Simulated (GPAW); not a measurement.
**Energy-loss spectra of MgB2 at finite momentum**

What would EELS show for MgB2 at finite q?

Method: DFT, PBE, plane-wave PAW (GPAW data sets), scalar-relativistic, RPA, finite momentum transfer, in GPAW 26.7.0.

### Step 1. Set-up

It takes space group P6/mmm (No. 191, hexagonal). Conventional cell: a = 3.085 Å, b = 3.085 Å, c = 3.523 Å, α = 90.00°, β = 90.00°, γ = 120.00°. Mg has 12 B at 2.51 Å nearest. Nearest to B lie 3 B at 1.78 Å and 6 Mg at 2.51 Å. Farther neighbours are not listed.

### Step 2. Ground state

First the ground state: is it a metal or has it a gap?

This step: DFT, PBE, plane-wave PAW (GPAW data sets), scalar-relativistic, ground state (GPAW 26.7.0).

The input, gs.py:

```python
from ase import Atoms
from ase.dft.bandgap import bandgap
from gpaw import GPAW, PW, FermiDirac

atoms = Atoms(['Mg', 'B', 'B'],
              cell=[[3.085000000014, 0.000000000000, 0.000000000000],
                    [-1.542500000007, 2.671688370688, 0.000000000000],
                    [0.000000000000, 0.000000000000, 3.523000000000]],
              scaled_positions=[[0.000000000000, 0.000000000000, 0.000000000000],
                                [0.666666666667, 0.333333333333, 0.500000000000],
                                [0.333333333333, 0.666666666667, 0.500000000000]],
              pbc=[True, True, True])
atoms.calc = GPAW(mode=PW(400), xc='PBE', kpts={'size': (9, 9, 6), 'gamma': True},
                  occupations=FermiDirac(0.05), maxiter=150, txt='gs.txt')
print('energy (eV)', atoms.get_potential_energy())
print('Fermi level (eV)', atoms.calc.get_fermi_level())
print('valence electrons', atoms.calc.get_number_of_electrons())
print('gap (eV)', bandgap(atoms.calc, output=None)[0])
print('direct gap (eV)', bandgap(atoms.calc, direct=True, output=None)[0])
atoms.calc.write('gs.gpw')
```

Started as:

```console
> OMP_NUM_THREADS=1 python gs.py
```

Numbers of over 12 decimals in the logs are rounded to 6 here.

The program printed:

```text
__  _  _
 | _ |_)|_||  |
 |__||  | ||/\| - 26.7.0

Versions:
  Python: 3.12.14
  ASE:    3.29.0
  Numpy:  2.5.5
  Scipy:  1.18.1
  Libxc:  7.0.0

Input parameters:
  mode=PW(ecut=400.0),
  kpts=MonkhorstPack(size=(9, 9, 6), gamma=True),
  maxiter=150,
  occupations=Occupations(name='fermi-dirac', width=0.05, fixmagmom=False),
  xc=XC(name='PBE')

Diagonalizing LCAO Hamiltonian
Converting LCAO to pw mode

         B  B

[...]
| band index |      eig [eV] | occ [0-2] |
|          0 |       -68.043 |     2.000 |
|          1 |       -34.804 |     2.000 |
|          2 |       -34.804 |     2.000 |
[...]
|         12 |        17.130 |     0.000 |
|         13 |        19.885 |     0.000 |

No gap
No difference between direct/indirect transitions

--- standard output ---
energy (eV) -15.317256
Fermi level (eV) 7.128239
valence electrons 16.0
gap (eV) 0.0
direct gap (eV) 0.0
[key lines of the parts left out:]
Converged in 8 steps
Free energy:     -15.321102
dipole moment: (-2.214207, -3.835119, -5.057148)  # |e|*Ang
```

The job ended after 6.2 s (1 thread of Arm Neoverse V2, shared host; peak memory 0.13 GiB).

This step gave:

| Quantity | Value |
| --- | --- |
| energy | -15.32 eV |
| Fermi energy | 7.128 eV |
| electrons | 16 |

There are states at the Fermi level within the smearing, so the occupations stay smeared.

### Step 3. Bands for the response

The response needs many more empty bands than the density does.

This step: DFT, PBE, plane-wave PAW (GPAW data sets), scalar-relativistic, bands at fixed density (GPAW 26.7.0).

The input, nscf.py:

```python
from ase.dft.bandgap import bandgap
from gpaw import GPAW, FermiDirac

calc = GPAW('gs.gpw').fixed_density(kpts={'size': (18, 18, 18), 'gamma': True}, nbands=31, convergence={'bands': 25},
                                    occupations=FermiDirac(0.05), txt='nscf.txt')
print('gap (eV)', bandgap(calc, output=None)[0])
print('direct gap (eV)', bandgap(calc, direct=True, output=None)[0])
print('top band over the Fermi level (eV)', min(calc.get_eigenvalues(kpt=k)[24] for k in range(len(calc.get_ibz_k_points()))) - calc.get_fermi_level())
calc.write('full.gpw', mode='all')
```

Started as:

```console
> OMP_NUM_THREADS=1 python nscf.py
```

The program printed:

```text
Diagonalizing LCAO Hamiltonian
Converting LCAO to pw mode
convergence criteria:
- Maximum integral of absolute [eigenst]ate change: 4e-08 eV^2 / valence electron
maximum number of iterations: 150

SCF iterations
|iter     |      energy | eigst |  dens |
|iter:   1||             | +2.65 |       |
|iter:   2||             | +0.99 |       |
|iter:   3||             | -0.38 |       |
|iter:   4||             | -2.45 |       |
|iter:   5||             | -3.78 |       |
|iter:   6||             | -5.68 |       |
|iter:   7||             | -6.90 |       |
|iter:   8||             | -7.67c|       |
SCF steps: 8
  __  _  _
 | _ |_)|_||  |
 |__||  | ||/\| - 26.7.0

Versions:
  Python: 3.12.14
  ASE:    3.29.0
  Numpy:  2.5.5
  Scipy:  1.18.1
  Libxc:  7.0.0

Input parameters:
  mode=PW(ecut=400.0),
  convergence={'bands': 25},
  gpts=array([15, 15, 18]),
  kpts=MonkhorstPack(size=(18, 18, 18), gamma=True),
  maxiter=150,
  nbands=31,
  occupations=Occupations(name='fermi-dirac', width=0.05, fixmagmom=False),
  parallel={},
  xc=XC(name='PBE')

--- standard output ---
gap (eV) 0.0
direct gap (eV) 0.0
top band over the Fermi level (eV) 23.865624
```

Elapsed: 76 s, on 1 thread; peak memory 0.28 GiB.

### Step 4. Loss at finite momentum

The inverse dielectric function at finite momentum is what electrons and inelastic X-rays measure.

This step: DFT, PBE, plane-wave PAW (GPAW data sets), scalar-relativistic, RPA, finite momentum transfer (GPAW 26.7.0).

The input, eels.py:

```python
import numpy as np
from gpaw.response.df import DielectricFunction

df = DielectricFunction('full.gpw', frequencies={'type': 'nonlinear', 'domega0': 0.03, 'omega2': 8},
                        ecut=80,
                        eta=0.15,
                        nbands=25,
                        txt='df.txt')
for i, q_c in enumerate([[0.0000000000, 0.0555555556, 0.0000000000], [0.0000000000, 0.1666666667, 0.0000000000], [0.0000000000, 0.3333333333, 0.0000000000], [0.0000000000, 0.5000000000, 0.0000000000], [0.0000000000, 0.7777777778, 0.0000000000], [0.0000000000, 1.0000000000, 0.0000000000]]):
    df.get_eels_spectrum(xc='RPA', q_c=np.array(q_c), filename=f'eels_{i}.csv')
```

Started as:

```console
> OMP_NUM_THREADS=1 python eels.py
```

The program printed:

```text
Using integrator: PointIntegrator
NonLinearFrequencyDescriptor(from 0.000 to 109.149 eV, 548 points)
Nonperiodic BCs:  [False False False]
Using integrator: PointIntegrator
NonLinearFrequencyDescriptor(from 0.000 to 109.149 eV, 548 points)
Nonperiodic BCs:  [False False False]
Using integrator: PointIntegrator

Calculating chi0 body with:
    Ground state adapter containing:
    Number of spins: 1
    Number of kpoints: 5832
    Number of irreducible kpoints: 370
    Number of completely occupied states: 6
    Number of partially occupied states: 9

    Linear response parametrization:
    q_c: [0.0, 0.0555555556, 0.0]
    Number of frequency points: 548
    Planewave cutoff: 80.0
    Number of bands: 25
    Number of planewaves: 54
    Broadening (eta): 0.15

Integrating chi0 body.

Symmetries of q_c:
    Direct symmetries (Uq -> q): 4
    Indirect symmetries (TUq -> q): 0
In total 4 allowed symmetries.

1710 groups of equivalent kpoints. 70.679012% reduction.

Integral kind: spectral function
```

Wall time 2 min (1 thread); peak memory 0.29 GiB.

Read-outs, printed or worked out from the files:

| Quantity | Value |
| --- | --- |
| centre of weight of the strongest loss peak in the window | 20.35 eV |

The loss function −Im 1/ε(q,E) has structure finer than the step of the table below, so its rows give means over 1 eV, whole bins alone (the curve runs from 0 to 23.7 eV). Peaks (eV: height): q = 0.13 Å⁻¹ 20.6: 3.82; q = 0.39 Å⁻¹ 20.8: 3.60; q = 0.78 Å⁻¹ 21.9: 3.35.

The momentum lies along (0.00, 1.00, 0.00); shown as far as the bands summed reach, 24 eV; sum at mesh points, not converged in k. Loss function −Im 1/ε(q,E) against energy loss; means over each step:

```
energy loss (eV)  q = 0.13 Å⁻¹  q = 0.39 Å⁻¹  q = 0.78 Å⁻¹  q = 1.18 Å⁻¹  q = 1.83 Å⁻¹
               1        0.0114        0.0197        0.0129       0.00997        0.0209
               2        0.0789        0.0632        0.0354        0.0241        0.0443
               3         0.134        0.0961        0.0842        0.0672        0.0674
               4         0.333         0.180         0.150         0.164        0.0732
               5         0.138         0.295         0.128         0.130        0.0757
               6        0.0881         0.130         0.183         0.109        0.0746
               7        0.0777        0.0803         0.216         0.119        0.0704
               8        0.0982        0.0983         0.135         0.124        0.0920
               9         0.157         0.123         0.140         0.170         0.116
              10         0.188         0.170         0.159         0.184         0.135
              11         0.251         0.217         0.171         0.196         0.170
              12         0.306         0.271         0.215         0.219         0.209
              13         0.385         0.364         0.258         0.242         0.209
              14         0.549         0.492         0.364         0.279         0.237
              15         0.655         0.639         0.453         0.318         0.255
              16          1.05         0.814         0.579         0.372         0.266
              17          1.32          1.12         0.732         0.441         0.318
              18          1.86          1.54         0.939         0.657         0.354
              19          2.69          2.27          1.20         0.723         0.427
              20          3.46          3.00          1.76         0.893         0.443
              21          3.26          3.47          2.61          1.33         0.576
              22          2.42          2.76          3.16          1.80         0.635
              23          1.65          1.86          2.46          2.01         0.692
```

### Step 5. Summary of results

| Property | Result |
| --- | --- |
| centre of weight of the strongest loss peak in the window (loss at finite momentum, q = 0.13 per Å) | 20.4 eV |

**Reading.** At q = 0.13 Å⁻¹ the loss function has distinct maxima near 4.0 eV and 20.5 eV. Heights and fine structure depend on the k-mesh and the broadening typed. The window ends at 24 eV, and stronger loss can lie above it. 

[Machine, clock and banner lines and Python warnings are left out of the logs.]

[Logs are printed without paths, hosts, clocks, repeated set-up lines and the standing remarks that a program may print on its own settings, such as how far it seeks lower states.]

[Hosts, paths, dates, database ids (printed as entryN), source tags and the programs' standing remarks are cut or masked in the printed files.]
